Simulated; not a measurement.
**V_O (site 2) in NbPO5 (P4/nmm), charge +2**

One charge state (+2) of a vacancy in NbPO5 (P4/nmm), run in a cell of 56 host atoms with 1 O taken out.

Calculated with an electronic-structure code; plane-wave PAW DFT, PBEsol; relaxation and single points of a defect supercell at fixed charge in a uniform background.

### Step 1. Set-up

The cell holds 55 atoms: 8 Nb, 8 P and 39 O. Its edges and angles: a = 9.119 Å, b = 9.119 Å, c = 8.146 Å, α = 90.0°, β = 90.0°, γ = 90.0°. It derives from NbPO5 (space group P4/nmm). Nearest the centre at fractional (0.250, 0.250, 0.606): Nb3 at 1.77 Å, Nb31 at 2.30 Å, O19 at 2.82 Å, O9 at 2.82 Å, O17 at 2.82 Å, O11 at 2.82 Å, O46 at 2.84 Å, O37 at 2.84 Å. The cell carries charge +2.

Coordinates:

```xyz
55
Lattice="6.4483 6.4483 0.0000 -6.4483 6.4483 0.0000 0.0000 0.0000 8.1461" Properties=species:S:1:pos:R:3 pbc="T T T"
Nb   -3.2242    6.4483    0.9018
Nb    3.2242    6.4483    0.9018
Nb    0.0000    3.2242    3.1712
Nb    0.0000    9.6725    3.1712
P     0.0000    0.0000    2.0365
P     0.0000    6.4483    2.0365
P    -3.2242    3.2242    2.0365
P     3.2242    3.2242    2.0365
O     0.0000    5.1904    2.9175
O     0.0000   11.6387    2.9175
O     0.0000    1.2580    2.9175
O     0.0000    7.7063    2.9175
O     0.0000    3.2242    0.8671
O     0.0000    9.6725    0.8671
O    -3.2242    6.4483    3.2059
O     3.2242    6.4483    3.2059
O    -1.9662    3.2242    2.9175
O    -1.9662    9.6725    2.9175
O     1.9662    3.2242    2.9175
O     1.9662    9.6725    2.9175
O    -5.1904    6.4483    1.1555
O     1.2580    6.4483    1.1555
O    -3.2242    8.4145    1.1555
O     3.2242    8.4145    1.1555
O    -3.2242    4.4821    1.1555
O     3.2242    4.4821    1.1555
O    -1.2580    6.4483    1.1555
O     5.1904    6.4483    1.1555
Nb   -3.2242    6.4483    4.9749
Nb    3.2242    6.4483    4.9749
Nb    0.0000    3.2242    7.2443
Nb    0.0000    9.6725    7.2443
P     0.0000    0.0000    6.1096
P     0.0000    6.4483    6.1096
P    -3.2242    3.2242    6.1096
P     3.2242    3.2242    6.1096
O     0.0000    5.1904    6.9906
O     0.0000   11.6387    6.9906
O     0.0000    1.2580    6.9906
O     0.0000    7.7063    6.9906
O     0.0000    9.6725    4.9402
O    -3.2242    6.4483    7.2789
O     3.2242    6.4483    7.2789
O    -1.9662    3.2242    6.9906
O    -1.9662    9.6725    6.9906
O     1.9662    3.2242    6.9906
O     1.9662    9.6725    6.9906
O    -5.1904    6.4483    5.2285
O     1.2580    6.4483    5.2285
O    -3.2242    8.4145    5.2285
O     3.2242    8.4145    5.2285
O    -3.2242    4.4821    5.2285
O     3.2242    4.4821    5.2285
O    -1.2580    6.4483    5.2285
O     5.1904    6.4483    5.2285
```

Known beforehand: the electronic dielectric constant, (4.22, 4.22, 4.06), and the static one, (14.19, 14.19, 7.81), computed on the host (DFPT, PBEsol).

The cell's shortest repeat is 8.1 Å.

### Step 2. Relaxing the atoms, PBEsol

Each atom starts 0.03 Å or so off its site in a random direction: a symmetric start keeps its symmetry, and would miss off-centre moves and Jahn–Teller distortions. Forces are taken at one point at (¼, ¼, ¼). The cell holds 2 electrons fewer than the neutral one, with a uniform background that keeps it neutral on the whole.

File qp2.relax/input.yaml:

```yaml
crystal:
  lattice:
    - [6.44834436, 6.44834436, 0.0]
    - [-6.44834436, 6.44834436, 0.0]
    - [0.0, 0.0, 4.07303905]
  atoms:
    - { symbol: Nb, position: [0.25, 0.75, 0.22141392] }
    - { symbol: Nb, position: [0.75, 0.25, 0.22141392] }
    - { symbol: Nb, position: [0.25, 0.25, 0.77858608] }
    - { symbol: Nb, position: [0.75, 0.75, 0.77858608] }
    - { symbol: P, position: [0.0, 0.0, 0.5] }
    - { symbol: P, position: [0.5, 0.5, 0.5] }
    - { symbol: P, position: [0.0, 0.5, 0.5] }
    - { symbol: P, position: [0.5, 0.0, 0.5] }
    - { symbol: O, position: [0.40245816, 0.40245816, 0.71630465] }
    - { symbol: O, position: [0.90245816, 0.90245816, 0.71630465] }
    - { symbol: O, position: [0.09754184, 0.09754184, 0.71630465] }
    - { symbol: O, position: [0.59754184, 0.59754184, 0.71630465] }
    - { symbol: O, position: [0.25, 0.25, 0.2128988] }
    - { symbol: O, position: [0.75, 0.75, 0.2128988] }
    - { symbol: O, position: [0.25, 0.75, 0.7871012] }
    - { symbol: O, position: [0.75, 0.25, 0.7871012] }
    - { symbol: O, position: [0.09754184, 0.40245816, 0.71630465] }
    - { symbol: O, position: [0.59754184, 0.90245816, 0.71630465] }
    - { symbol: O, position: [0.40245816, 0.09754184, 0.71630465] }
    - { symbol: O, position: [0.90245816, 0.59754184, 0.71630465] }
    - { symbol: O, position: [0.09754184, 0.90245816, 0.28369535] }
    - { symbol: O, position: [0.59754184, 0.40245816, 0.28369535] }
    - { symbol: O, position: [0.40245816, 0.90245816, 0.28369535] }
    - { symbol: O, position: [0.90245816, 0.40245816, 0.28369535] }
    - { symbol: O, position: [0.09754184, 0.59754184, 0.28369535] }
    - { symbol: O, position: [0.59754184, 0.09754184, 0.28369535] }
    - { symbol: O, position: [0.40245816, 0.59754184, 0.28369535] }
    - { symbol: O, position: [0.90245816, 0.09754184, 0.28369535] }
  supercell: [1, 1, 2]
  defects: [{ vacancy: 40 }]
total_charge: 2
basis:
  ecutwfc: 420
  xc_grid: 2
hamiltonian:
  xc: pbesol
kpoints:
  mp_grid: { grid: [1, 1, 1], shift: [0.25, 0.25, 0.25] }
scf:
  occupations: { method: fixed }
  max_iter: 80
output:
  forces: true
  charged_corrections: { epsilon: [4.22, 4.22, 4.06], static_epsilon: [14.19, 14.19, 7.81] }
relax:
  f_tol: 0.02
  max_steps: 80
  random_displacement: { amplitude: 0.03, seed: 8714 }
checkpoint:
  write: "../qp2.relax.run"
  compress: false
  write_wavefunctions: true
  write_every: 100000
```

Command:

```
$ dft run input.yaml --threads 2 --pin off --max-ram 3768MiB --backend cpu --events-out ev --progress --plain --runs-dir out
```

Numbers of over 12 decimals in the logs are rounded to 6 here.

The log of the run:

```text
[... repeated set-up lines and file paths are left out, and long positions are rounded to six places ...]
Engine: dft, aarch64-unknown-linux-gnu
Pseudopotentials: kind: paw
Pseudopotential: Nb, paw, valence charge 13, recommended cutoff 420 eV (normal), Nb.paw
Pseudopotential: P, paw, valence charge 5, recommended cutoff 420 eV (normal), P.paw
Pseudopotential: O, paw, valence charge 6, recommended cutoff 420 eV (normal), O.paw
Functional definition: PBEsol
  exchange = pbesol_x
  correlation = pbesol_c
Crystal: 55 atoms, lattice volume = 677.447 Å³
Basis set: ecut = 420 eV, 13311 PW (Γ), exchange–correlation on 128×128×120 points (8 copies of the dense FFT grid, shifted against one another)
Bands: 243, of which v1, the nominal top of the filled ones, is band 188 counted from 1 (187 counted from 0)
Symmetry: 1 space group operations
k-points: 1
Non-local potential: Nb, projectors of the file, l = 0: 3, l = 1: 2, l = 2: 2, l = 3: 1
Non-local potential: P, projectors of the file, l = 0: 2, l = 1: 2, l = 2: 2
Non-local potential: O, projectors of the file, l = 0: 2, l = 1: 2, l = 2: 1
PAW form: soft (Blöchl's): semilocal exchange-correlation on the pseudo side does not see the compensation charge
PAW frozen core: Nb, regenerated for the run's functional, and the local potential with it (the file was generated under x = pbe(κ = 0.804, μ = 0.219515), c = pbe(β = 0.066725))
PAW frozen core: P, regenerated for the run's functional, and the local potential with it (the file was generated under x = pbe(κ = 0.804, μ = 0.219515), c = pbe(β = 0.066725))
PAW frozen core: O, regenerated for the run's functional, and the local potential with it (the file was generated under x = pbe(κ = 0.804, μ = 0.219515), c = pbe(β = 0.066725))
PAW one-centre angular grid: Nb, 590 points (default); XC on 64 Gauss nodes
PAW one-centre angular grid: P, 110 points (default); XC on 64 Gauss nodes
PAW one-centre angular grid: O, 110 points (default); XC on 64 Gauss nodes
Initial density: superposition of atomic densities (neutral atoms scaled as one to the charged cell's electrons: chi_scale 0, normalization atom), corrected by the library's trained network
Initial wavefunctions: pseudopotential atomic-orbital guess
Functional: x = pbesol(κ = 0.804, μ = 0.123457), c = pbesol(β = 0.046)
SCF iter   1: F=—  HF=-63808.057118 eV  |F-HF|=—  |Δ(HF+E_count)|=         —  Δρ=1.33e-2  dr2=4.29e0  ethr=1.77e-3  ⟨swp⟩=5.0  Hψ=827  notcnv=0  defer=50
preconditioner: auto → Resta (q_TF=auto, 2.473 Å⁻¹)  ε∞=4.6  [insulator: Δε(μ)=2.439 eV  Ē_g=13.253 eV  n_scr=162 (ndim 8)  ℏωp=25.2 eV  f_vac=0.077  ε∞_Penn≈4.6]
SCF iter   2: F=—  HF=-63807.223078 eV  |F-HF|=—  |Δ(HF+E_count)|=   8.34e-1  Δρ=7.84e-3  dr2=8.93e-1  ethr=1.14e-3  ⟨swp⟩=3.0  Hψ=258  notcnv=0  defer=52
SCF iter   3: F=—  HF=-63807.052575 eV  |F-HF|=—  |Δ(HF+E_count)|=   1.71e-1  Δρ=6.32e-3  dr2=3.82e-1  ethr=2.37e-4  ⟨swp⟩=3.0  Hψ=375  notcnv=0  defer=53
SCF iter   4: F=—  HF=-63806.984422 eV  |F-HF|=—  |Δ(HF+E_count)|=   6.82e-2  Δρ=2.73e-3  dr2=7.85e-2  ethr=1.02e-4  ⟨swp⟩=3.0  Hψ=377  notcnv=0  defer=53
SCF iter   5: F=—  HF=-63806.978278 eV  |F-HF|=—  |Δ(HF+E_count)|=   6.14e-3  Δρ=1.32e-3  dr2=1.30e-2  ethr=2.09e-5  ⟨swp⟩=3.0  Hψ=376  notcnv=0  defer=53
SCF iter   6: F=—  HF=-63806.979721 eV  |F-HF|=—  |Δ(HF+E_count)|=   1.44e-3  Δρ=6.39e-4  dr2=4.06e-3  ethr=3.46e-6  ⟨swp⟩=3.0  Hψ=396  notcnv=0  defer=53
SCF iter   7: F=—  HF=-63806.982390 eV  |F-HF|=—  |Δ(HF+E_count)|=   2.67e-3  Δρ=3.69e-4  dr2=1.23e-3  ethr=1.08e-6  ⟨swp⟩=3.0  Hψ=375  notcnv=0  defer=53
SCF iter   8: F=—  HF=-63806.982542 eV  |F-HF|=—  |Δ(HF+E_count)|=   1.52e-4  Δρ=1.17e-4  dr2=1.26e-4  ethr=3.28e-7  ⟨swp⟩=3.0  Hψ=318  notcnv=0  defer=53
SCF iter   9: F=—  HF=-63806.982676 eV  |F-HF|=—  |Δ(HF+E_count)|=   1.34e-4  Δρ=9.98e-5  dr2=9.67e-5  ethr=3.36e-8  ⟨swp⟩=3.0  Hψ=394  notcnv=0  defer=53
SCF iter  10: F=—  HF=-63806.982670 eV  |F-HF|=—  |Δ(HF+E_count)|=   5.80e-6  Δρ=4.19e-5  dr2=1.31e-5  ethr=2.57e-8  ⟨swp⟩=2.0  Hψ=315  notcnv=0  defer=53
SCF iter  11: F=-63806.982676 eV  HF=-63806.982675 eV  |F-HF|=3.71e-7  |Δ(HF+E_count)|=   4.89e-6  Δρ=1.37e-5  dr2=1.64e-6  ethr=2.66e-9  ⟨swp⟩=4.0  Hψ=740  notcnv=0
SCF 1 converged in 11 iterations: F = -63806.982676 eV  dr2 = 1.64e-6
  greatest PAW one-centre occupation: 0.998 electrons in one spin orbital (limit 2), on the Nb atom at site 0 (counted from 0), in its partial waves of l = 0
relax step   1: F+E_penalty+E_count = -63806.98267554 eV  Δ(F+E_penalty+E_count) = +0.000e0 eV  max|allowed force component| = 5.410e0 eV/Å  Δτ_max = 0.0000 Å  (11 SCF iters, dr2 threshold 1.00e-5 eV, accepted)
[... the SCF cycles and remarks between the steps are left out from here to the last step ...]
relax step   2: F+E_penalty+E_count = -63808.87692289 eV  Δ(F+E_penalty+E_count) = -1.894e0 eV  max|allowed force component| = 2.903e0 eV/Å  Δτ_max = 0.1950 Å  (8 SCF iters, dr2 threshold 1.00e-4 eV, accepted)
relax step   3: F+E_penalty+E_count = -63809.48223690 eV  Δ(F+E_penalty+E_count) = -6.053e-1 eV  max|allowed force component| = 6.064e-1 eV/Å  Δτ_max = 0.2000 Å  (8 SCF iters, dr2 threshold 1.00e-4 eV, accepted)
relax step   4: F+E_penalty+E_count = -63809.56524974 eV  Δ(F+E_penalty+E_count) = -8.301e-2 eV  max|allowed force component| = 8.707e-1 eV/Å  Δτ_max = 0.2000 Å  (8 SCF iters, dr2 threshold 2.30e-5 eV, accepted)
relax step   5: F+E_penalty+E_count = -63809.57223103 eV  Δ(F+E_penalty+E_count) = -6.981e-3 eV  max|allowed force component| = 3.739e-1 eV/Å  Δτ_max = 0.1614 Å  (7 SCF iters, dr2 threshold 4.74e-5 eV, accepted)
relax step   6: F+E_penalty+E_count = -63809.63452626 eV  Δ(F+E_penalty+E_count) = -6.230e-2 eV  max|allowed force component| = 1.616e-1 eV/Å  Δτ_max = 0.1156 Å  (7 SCF iters, dr2 threshold 2.58e-5 eV, accepted)
relax step   7: F+E_penalty+E_count = -63809.64157824 eV  Δ(F+E_penalty+E_count) = -7.052e-3 eV  max|allowed force component| = 3.914e-2 eV/Å  Δτ_max = 0.0221 Å  (6 SCF iters, dr2 threshold 4.81e-6 eV, accepted)
relax step   8: F+E_penalty+E_count = -63809.64102593 eV  Δ(F+E_penalty+E_count) = +5.523e-4 eV  max|allowed force component| = 5.172e-2 eV/Å  Δτ_max = 0.0101 Å  (8 SCF iters, rejected (line search))
relax step   9: F+E_penalty+E_count = -63809.64198163 eV  Δ(F+E_penalty+E_count) = -4.034e-4 eV  max|allowed force component| = 3.297e-2 eV/Å  Δτ_max = 0.0050 Å  (8 SCF iters, accepted)
SCF iter   1: F=—  HF=-63809.641102 eV  |F-HF|=—  |Δ(HF+E_count)|=         —  Δρ=6.45e-4  dr2=1.38e-3  ethr=4.35e-6  ⟨swp⟩=5.0  Hψ=465  notcnv=0  defer=53
SCF iter   2: F=—  HF=-63809.640864 eV  |F-HF|=—  |Δ(HF+E_count)|=   2.37e-4  Δρ=3.61e-4  dr2=4.61e-4  ethr=3.68e-7  ⟨swp⟩=2.0  Hψ=275  notcnv=0  defer=53
SCF iter   3: F=—  HF=-63809.640820 eV  |F-HF|=—  |Δ(HF+E_count)|=   4.37e-5  Δρ=2.68e-4  dr2=5.47e-4  ethr=1.23e-7  ⟨swp⟩=2.0  Hψ=316  notcnv=0  defer=53
SCF iter   4: F=—  HF=-63809.640747 eV  |F-HF|=—  |Δ(HF+E_count)|=   7.39e-5  Δρ=3.74e-5  dr2=5.49e-6  ethr=1.23e-7  ⟨swp⟩=2.0  Hψ=316  notcnv=0  defer=53
SCF iter   5: F=—  HF=-63809.642000 eV  |F-HF|=—  |Δ(HF+E_count)|=   1.25e-3  Δρ=2.13e-5  dr2=2.84e-6  ethr=1.46e-9  ⟨swp⟩=3.0  Hψ=400  notcnv=0  defer=53
SCF iter   6: F=—  HF=-63809.642000 eV  |F-HF|=—  |Δ(HF+E_count)|=   2.58e-8  Δρ=6.24e-6  dr2=2.57e-7  ethr=7.54e-10  ⟨swp⟩=2.0  Hψ=330  notcnv=0  defer=53
SCF iter   7: F=-63809.642000 eV  HF=-63809.642000 eV  |F-HF|=1.95e-8  |Δ(HF+E_count)|=   3.17e-8  Δρ=3.44e-6  dr2=7.58e-8  ethr=2.66e-11  ⟨swp⟩=5.0  Hψ=756  notcnv=0
SCF 10 converged in 7 iterations: F = -63809.642000 eV  dr2 = 7.58e-8
relax step  10: F+E_penalty+E_count = -63809.64199997 eV  Δ(F+E_penalty+E_count) = -1.834e-5 eV  max|allowed force component| = 1.255e-2 eV/Å  Δτ_max = 0.0083 Å  (7 SCF iters, accepted)
NSCF: frozen V_eff on 1 k-points
the band table was solved once a step of the walk had ended and its energy, with any forces and stress, was formed, with the checks that follow a solve (1142 applications of the Hamiltonian). They found nothing against the state; [...]
SCF converged after 7 iterations
Free energy (F): -63809.642000 eV
Harris-Foulkes:  -63809.642000 eV  (|F-HF|=1.95e-8)
Internal energy: -63809.642000 eV  (E = F + TS)
E sigma→0 (E₀):  -63809.642000 eV
Fermi energy:    5.484334 eV
--- Per-component energies (eV) ---
  E_band       = -2478.803282
  E_kinetic    = 10602.755252
  E_local      = -25988.433517  (includes V_loc(G=0)·N_el)
  E_nonlocal   = 3056.428043
  E_hartree    = 8990.568314
  E_xc         = -4708.453487
  E_vxc        = -5807.899675  (∫ρ·V_xc dr)
  E_paw        = -34515.472726  (= ΣΔE_a)
  E_vpaw       = -2322.886926  (= ΣTr[D̂ρ^β])
  E_aug_tail   = 0.096493  (compensation charges beyond the density's cutoff)
  E_ewald      = -21250.385041
  E_core_change = 3.254668  (= ΣΔE_core)
  E_smearing   = -0.000000  (= −TS)
  E_closure    = 0.000000  (closes the sum)
  E_deformation_potential = 28.252609  (in the stress; not in F)
  Σ components = -63809.642000   (vs F -63809.642000, Δ=0.00e0)
--- Forces (eV/Å), atoms counted from 1 ---
  atom   1  Nb     0.00008422    -0.00023570     0.01216100
  atom   2  Nb     0.00297435    -0.00103047     0.00189628
  atom   3  Nb    -0.00336137    -0.00024319    -0.00763081
  [... 5 atoms left out ...]
  atom   9  O     -0.00059425     0.00233239     0.00245197
  [... 1 atom left out ...]
  atom  11  O      0.00103558    -0.00350841     0.00243993
  [... 5 atoms left out ...]
  atom  17  O      0.00386950    -0.00065296     0.00143771
  [... 1 atom left out ...]
  atom  19  O      0.00037527    -0.00043937     0.00202333
  [... 11 atoms left out ...]
  atom  31  Nb    -0.00375481    -0.00179663     0.00695434
  [... 5 atoms left out ...]
  atom  37  O      0.00082072    -0.00057008    -0.00408043
  [... 1 atom left out ...]
  atom  39  O     -0.00101042     0.00275357    -0.00587677
  [... 4 atoms left out ...]
  atom  44  O     -0.00041001    -0.00044744     0.00230200
  [... 1 atom left out ...]
  atom  46  O      0.00048237     0.00132211     0.00118280
  [... 9 atoms left out ...]
  max |Σ_I F_I| component: 5.69e-5 eV/Å
--- Charged-cell corrections in eV (Makov–Payne, q = +2.000 e, ε = [14.190, 14.190, 7.810]) ---
  F (periodic)     = -63809.642000  (uncorrected; the corrections below are reported, never added to it)
  E_corr1          = +0.790492  (monopole, q²α_M/2ε̄L, of the cell on which ε is isotropic)
  F Makov-Payne    = -63808.851508  (F + E_corr1; no measured alignment; for a localised charge, not one spread in a band: unchecked)
  no potential alignment in this run, which stands beside a crystal: run the host's input off dft write-host-input, and read the two finished runs by dft place-levels (neither reads a slab, a wire or a sheet, whose cell leaves a vacuum)
--- Band table (eV) ---
  k-point 0: bands = ["-50.1249", "-50.0430", "-48.9641", "-48.9238", [... 235 left out ...] "15.4003", "15.4667", "15.5031", "15.5263"]
--- Relaxed structure (10 steps of the walk, 9 accepted, 0 SCFs on fresh bases) ---
  F+E_penalty+E_count = -63809.64199997 eV   max|allowed force component| = 1.255e-2 eV/Å
  atoms:
    - { symbol: Nb, position: [0.249682, 0.750293, 0.111632] }
    - { symbol: Nb, position: [0.749650, 0.250316, 0.111708] }
    - { symbol: Nb, position: [0.249538, 0.250198, 0.339400] }
    [... 5 atoms left out ...]
    - { symbol: O, position: [0.399488, 0.400222, 0.356493] }
    [... 1 atom left out ...]
    - { symbol: O, position: [0.099595, 0.100202, 0.356281] }
    [... 5 atoms left out ...]
    - { symbol: O, position: [0.099597, 0.400245, 0.360717] }
    [... 1 atom left out ...]
    - { symbol: O, position: [0.399640, 0.100321, 0.360687] }
    [... 11 atoms left out ...]
    - { symbol: Nb, position: [0.249502, 0.250069, 0.889370] }
    [... 5 atoms left out ...]
    - { symbol: O, position: [0.396682, 0.397258, 0.849064] }
    [... 1 atom left out ...]
    - { symbol: O, position: [0.102298, 0.102814, 0.849726] }
    [... 4 atoms left out ...]
    - { symbol: O, position: [0.103457, 0.396200, 0.840538] }
    [... 1 atom left out ...]
    - { symbol: O, position: [0.395656, 0.104002, 0.840731] }
    [... 9 atoms left out ...]
```

Elapsed: 2.4 min, on 2 threads of Arm Neoverse V2, shared host; peak memory 1.2 GiB; 4.7 min of CPU time.

The steps of the relaxation:

| step | energy less that of the first step (eV) | largest force component (eV/Å) |
| --- | --- | --- |
| 1 | 0.0000 | 5.4098 |
| 2 | -1.8942 | 2.9032 |
| 3 | -2.4996 | 0.6064 |
| 4 | -2.5826 | 0.8707 |
| 5 | -2.5896 | 0.3739 |
| 6 | -2.6519 | 0.1616 |
| 7 | -2.6589 | 0.0391 |
| 8 | -2.6583 | 0.0517 |
| 9 | -2.6593 | 0.0330 |
| 10 | -2.6593 | 0.0126 |

Relaxation step 8 was tried and not accepted.

The atoms that moved most (Å, from the sites as typed, ahead of the random displacement, the mean shift of all atoms taken out):

| atom | dx | dy | dz | length |
| --- | --- | --- | --- | --- |
| Nb3 | 0.000 | 0.000 | -0.402 | 0.402 |
| O44 | 0.082 | -0.001 | -0.139 | 0.161 |
| O46 | -0.082 | -0.001 | -0.137 | 0.160 |
| O37 | 0.000 | -0.070 | -0.069 | 0.098 |
| O39 | 0.001 | 0.066 | -0.064 | 0.092 |
| O13 | -0.001 | -0.001 | 0.077 | 0.077 |
| O12 | 0.000 | -0.009 | 0.075 | 0.076 |
| O10 | 0.000 | 0.008 | 0.074 | 0.074 |

The largest force component ends at 0.0126 eV/Å, within the tolerance of 0.02 eV/Å. The energy fell by 2.66 eV, counted from the randomly displaced start.

The atoms nearest to the centre after the run:

| atom | distance (Å) |
| --- | --- |
| Nb3 | 2.175 |
| Nb31 | 2.305 |
| O46 | 2.679 |
| O44 | 2.683 |
| O37 | 2.738 |
| O39 | 2.746 |
| O19 | 2.781 |
| O17 | 2.787 |
| O9 | 2.807 |
| O11 | 2.811 |

(Continued in part 2 of 2.)

[Logs are printed without paths, hosts, clocks, repeated set-up lines and the standing remarks that a program may print on its own settings, such as how far it seeks lower states.]

[Hosts, paths, dates, database ids (printed as entryN), source tags and the programs' standing remarks are cut or masked in the printed files.]

[A defect's name tells the site on which it was built; relaxed atoms can leave that site.]

[For some hosts the program warned that the k-mesh of the response run may be too coarse for force constants and the static dielectric constant; such warnings are not shown here.]
